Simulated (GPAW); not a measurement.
# Dielectric function and optical constants of AlAs

Wanted: where AlAs starts to absorb, how strongly, and its refractive index.

Program: GPAW 26.7.0. Level of theory: DFT, PBE, plane-wave PAW (GPAW data sets), scalar-relativistic, RPA, optical limit. Results are calculated unless marked as measured.

This is a report of a sequence of runs, with most program output left out.

**1. Starting point**

Symmetry: F-43m, No. 216, cubic system. The conventional cell has a = 5.661 Å, b = 5.661 Å, c = 5.661 Å, α = 90.00°, β = 90.00°, γ = 90.00°. Nearest to As lie 4 Al at 2.45 Å. Nearest to Al lie 4 As at 2.45 Å. Farther neighbours are not listed.

**2. Ground state**

The self-consistent density comes first; it also tells whether there is a gap, which decides the occupations and the need for a Drude term.

This step: DFT, PBE, plane-wave PAW (GPAW data sets), scalar-relativistic, ground state (GPAW 26.7.0).

File gs.py:

```python
from ase import Atoms
from ase.dft.bandgap import bandgap
from gpaw import GPAW, PW, FermiDirac

atoms = Atoms(['As', 'Al'],
              cell=[[0.000000000000, 2.830400000000, 2.830400000000],
                    [2.830400000000, 0.000000000000, 2.830400000000],
                    [2.830400000000, 2.830400000000, 0.000000000000]],
              scaled_positions=[[0.750000000000, 0.750000000000, 0.750000000000],
                                [0.000000000000, 0.000000000000, 0.000000000000]],
              pbc=[True, True, True])
atoms.calc = GPAW(mode=PW(500), xc='PBE', kpts={'size': (7, 7, 7), 'gamma': True},
                  occupations=FermiDirac(0.05), maxiter=150, txt='gs.txt')
print('energy (eV)', atoms.get_potential_energy())
print('Fermi level (eV)', atoms.calc.get_fermi_level())
print('valence electrons', atoms.calc.get_number_of_electrons())
print('gap (eV)', bandgap(atoms.calc, output=None)[0])
print('direct gap (eV)', bandgap(atoms.calc, direct=True, output=None)[0])
atoms.calc.write('gs.gpw')
```

Launch:

```sh
$ OMP_NUM_THREADS=1 python gs.py
```

Wall time 3.9 s (1 thread of Intel Xeon Platinum 8375C at 2.90GHz (Ice Lake), shared host); peak memory 0.14 GiB.

This step gave:

| Quantity | Value |
| --- | --- |
| energy | -9.348 eV |
| Fermi energy | 5.067 eV |
| gap on the k-mesh | 1.542 eV |
| direct gap on the mesh | 2.064 eV |
| electrons | 8 |

There is a gap, 1.54 eV on this mesh (points off the mesh can give less), so no carriers' term is needed.

**3. Bands for the response**

The response needs many more empty bands than the density does.

This step: DFT, PBE, plane-wave PAW (GPAW data sets), scalar-relativistic, bands at fixed density (GPAW 26.7.0).

File nscf.py:

```python
from ase.dft.bandgap import bandgap
from gpaw import GPAW, FermiDirac

calc = GPAW('gs.gpw').fixed_density(kpts={'size': (11, 11, 11), 'gamma': True}, nbands=33, convergence={'bands': 27},
                                    occupations=FermiDirac(0.001), txt='nscf.txt')
print('gap (eV)', bandgap(calc, output=None)[0])
print('direct gap (eV)', bandgap(calc, direct=True, output=None)[0])
print('top band over the Fermi level (eV)', min(calc.get_eigenvalues(kpt=k)[26] for k in range(len(calc.get_ibz_k_points()))) - calc.get_fermi_level())
calc.write('full.gpw', mode='all')
```

Launch:

```sh
$ OMP_NUM_THREADS=1 python nscf.py
```

It took 28 s on 1 thread; peak memory 0.19 GiB.

Read-outs, printed or worked out from the files:

| Quantity | Value |
| --- | --- |
| gap on the k-mesh | 1.477 eV |

**4. Dielectric function, RPA**

Local fields let the induced charge screen the field inside the cell, which as a rule lowers ε, most along directions where the density is uneven.

This step: DFT, PBE, plane-wave PAW (GPAW data sets), scalar-relativistic, RPA, optical limit (GPAW 26.7.0).

File df.py:

```python
from gpaw.response.df import DielectricFunction

df = DielectricFunction('full.gpw', frequencies={'type': 'nonlinear', 'domega0': 0.03, 'omega2': 8},
                        ecut=50,
                        eta=0.15,
                        nbands=27,
                        txt='df.txt')
for direction in ['x']:
    df.get_dielectric_function(xc='RPA', direction=direction, filename=f'df_{direction}.csv')
```

Launch:

```sh
$ OMP_NUM_THREADS=1 python df.py
```

Wall time 4.2 s (1 thread); peak memory 0.22 GiB.

This step gave:

```
electronic dielectric constant ε∞, mean over x, y and z (by symmetry where fewer were run) : 8.812
main peak of Im epsilon, first axis                                                        : 4.255 eV
```

Some rows of df_x.csv (energy; Re and Im without local fields; Re and Im with them):

```text
0.000000, 9.859692, 0.000000, 8.812080, -0.000000
0.429336, 9.952686, 0.066353, 8.893268, 0.057958
0.878195, 10.266934, 0.149146, 9.168024, 0.130609
1.347938, 10.911296, 0.279603, 9.733865, 0.246707
1.840057, 12.195623, 0.654452, 10.875504, 0.598297
2.356191, 14.089555, 1.283108, 12.473425, 1.159912
2.898142, 17.694713, 5.958387, 15.520511, 5.408717
3.467895, 18.316425, 11.558988, 15.409228, 9.972319
4.067647, 13.543296, 23.687602, 11.877653, 18.532000
4.699832, -0.634188, 15.246832, -0.336345, 12.670346
5.367152, -4.710775, 14.084337, -2.853859, 12.054803
6.072622, -4.176947, 6.936990, -3.331384, 5.820552
6.819608, -3.750956, 4.964938, -2.699098, 4.441407
7.611886, -3.421155, 3.635878, -2.503540, 3.359295
8.453705, -2.626802, 2.076378, -2.083240, 2.063474
9.349861, -2.359034, 1.461503, -1.961055, 1.753886
10.305790, -1.814998, 0.888125, -1.617682, 1.171269
11.327680, -1.275019, 0.618211, -1.179780, 0.839413
12.422601, -0.781010, 0.417440, -0.707221, 0.514506
13.598673, -0.339960, 0.350293, -0.257783, 0.345110
```

Values under the direct gap are tails of Lorentzian lines. Table of Im ε, E ∥ x by photon energy; read off at these points:

```csv
photon energy (eV),"Im ε, E ∥ x"
0.00,0
0.50,0.0682
1.00,0.155
1.50,0.306
2.00,1.02
2.50,1.66
3.00,7.27
3.50,10.6
4.00,17.3
4.24,22.9
4.50,16.7
5.00,14.1
5.50,11.9
6.00,5.85
6.50,5.31
7.00,4.80
7.50,3.39
8.00,3.04
8.50,2.09
9.00,2.13
9.50,1.54
10.00,1.77
10.50,1.11
11.00,1.03
11.50,0.661
12.00,0.668
12.50,0.474
13.00,0.439
13.50,0.343
```

Table of Re ε, E ∥ x by photon energy:

```csv
photon energy (eV),"Re ε, E ∥ x"
0.0,8.81
0.5,8.92
1.0,9.28
1.5,10.0
2.0,11.3
2.5,13.6
3.0,15.1
3.5,15.1
4.0,12.5
4.5,-2.10
5.0,-1.24
5.5,-4.92
6.0,-3.84
6.5,-3.97
7.0,-2.75
7.5,-2.74
8.0,-3.01
8.5,-2.03
9.0,-1.72
9.5,-1.74
10.0,-1.55
10.5,-1.39
11.0,-1.07
11.5,-1.05
12.0,-0.802
12.5,-0.669
13.0,-0.492
13.5,-0.303
```

Values under the direct gap are tails of Lorentzian lines. Table of loss function −Im 1/ε at q → 0, E ∥ x by energy loss; read off at these points:

| energy loss (eV) | loss function −Im 1/ε at q → 0, E ∥ x |
| --- | --- |
| 0.0 | 0 |
| 0.5 | 8.6e-4 |
| 1.0 | 0.00180 |
| 1.5 | 0.00306 |
| 2.0 | 0.00792 |
| 2.5 | 0.00889 |
| 3.0 | 0.0259 |
| 3.5 | 0.0312 |
| 4.0 | 0.0380 |
| 4.5 | 0.0591 |
| 5.0 | 0.0703 |
| 5.5 | 0.0715 |
| 6.0 | 0.119 |
| 6.5 | 0.121 |
| 7.0 | 0.157 |
| 7.5 | 0.178 |
| 8.0 | 0.166 |
| 8.5 | 0.246 |
| 9.0 | 0.284 |
| 9.5 | 0.286 |
| 10.0 | 0.320 |
| 10.5 | 0.352 |
| 11.0 | 0.467 |
| 11.5 | 0.431 |
| 12.0 | 0.613 |
| 12.5 | 0.706 |
| 13.0 | 1.01 |
| 13.5 | 1.64 |

The reflectivity at normal incidence, E ∥ x has structure finer than the step of the table below, so its rows give means over 0.25 eV, whole bins alone (the curve runs from 0 to 14.0 eV). Peaks (eV: height): 4.380: 54.1, 5.665: 59.4, 6.494: 53.6, 8.269: 55.2, 10.306: 55.0, 11.479: 57.0, 12.504: 53.7.

Reflectivity at normal incidence, E ∥ x against photon energy; means over each step:

```csv
photon energy (eV),"reflectivity at normal incidence, E ∥ x (%)"
0.25,24.7
0.50,24.8
0.75,25.1
1.00,25.6
1.25,26.2
1.50,27.0
1.75,28.2
2.00,29.3
2.25,30.4
2.50,33.1
2.75,35.6
3.00,37.6
3.25,37.0
3.50,40.3
3.75,42.5
4.00,46.4
4.25,52.2
4.50,52.7
4.75,46.8
5.00,49.5
5.25,50.6
5.50,55.3
5.75,57.9
6.00,52.1
6.25,48.7
6.50,52.5
6.75,48.7
7.00,47.3
7.25,51.3
7.50,49.6
7.75,47.6
8.00,53.3
8.25,54.8
8.50,49.8
8.75,46.3
9.00,45.2
9.25,49.2
9.50,50.6
9.75,44.8
10.00,45.6
10.25,53.6
10.50,52.5
10.75,52.1
11.00,47.1
11.25,51.7
11.50,55.9
11.75,50.2
12.00,49.2
12.25,51.0
12.50,52.8
12.75,49.0
13.00,48.3
13.25,48.3
13.50,44.3
13.75,38.0
```

Refractive index n and extinction k against photon energy:

```
photon energy (eV)      n       k
               0.0   2.97       0
               0.5   2.99  0.0114
               1.0   3.05  0.0254
               1.5   3.16  0.0484
               2.0   3.36   0.151
               2.5   3.69   0.225
               3.0   3.99   0.911
               3.5   4.09    1.29
               4.0   4.11    2.11
               4.5   2.71    3.07
               5.0   2.54    2.77
               5.5   2.00    2.99
               6.0   1.26    2.33
               6.5   1.15    2.30
               7.0   1.18    2.03
               7.5  0.901    1.88
               8.0  0.796    1.91
               8.5  0.665    1.57
               9.0  0.713    1.49
               9.5  0.540    1.42
              10.0  0.635    1.40
              10.5  0.440    1.26
              11.0  0.457    1.13
              11.5  0.309    1.07
              12.0  0.348   0.960
              12.5  0.275   0.863
              13.0  0.289   0.759
              13.5  0.278   0.617
```

Optical constants at common wavelengths, from n + ik = √ε:

```csv
wavelength (nm),n,k,R (%),1/α
1550,3.02,0.019,25.2,6.4 µm
800,3.18,0.052,27.2,1.2 µm
633,3.35,0.133,29.3,380 nm
532,3.51,0.159,31.1,266 nm
450,3.88,0.520,35.6,69 nm
405,3.91,1.008,37.7,32 nm
308,4.11,2.155,46.5,11 nm
```

Below the direct gap, k and the depth come from the tails of the Lorentzian lines, not from transitions.

Rows near the edge hang on the gap, which this functional as a rule makes too small, and phonon-assisted absorption is left out.

**5. Outcome**

| Quantity | Value |
| --- | --- |
| electronic dielectric constant ε∞, mean over x, y and z (by symmetry where fewer were run) (RPA) | 8.81 |
| main peak of Im epsilon, first axis | 4.25 eV |

At this level (PBE, RPA) AlAs has ε∞ = 8.81 and n = 3.02 at 1550 nm, and Im ε peaks at 4.3 eV. On the mesh the gap is 1.48 eV and the least direct gap 2.06 eV, so on this mesh the band edges lie at different points. Local fields change the static value along x from 9.86 to 8.81 (-11 %). Distinct maxima of Im ε, read by a parabola through the highest points, lie at 4.25 eV (23) and 4.97 eV (14). Excitons and phonon-assisted transitions are missing; PBE gaps are as a rule too small, which pulls the onset down and ε∞ up. The sum runs over mesh points, so small or evenly spaced maxima can still be ripples of the mesh.

[Machine, clock and banner lines and Python warnings are left out of the logs.]

[Logs are printed without paths, hosts, clocks, repeated set-up lines and the standing remarks that a program may print on its own settings, such as how far it seeks lower states.]

[Hosts, paths, dates, database ids (printed as entryN), source tags and the programs' standing remarks are cut or masked in the printed files.]
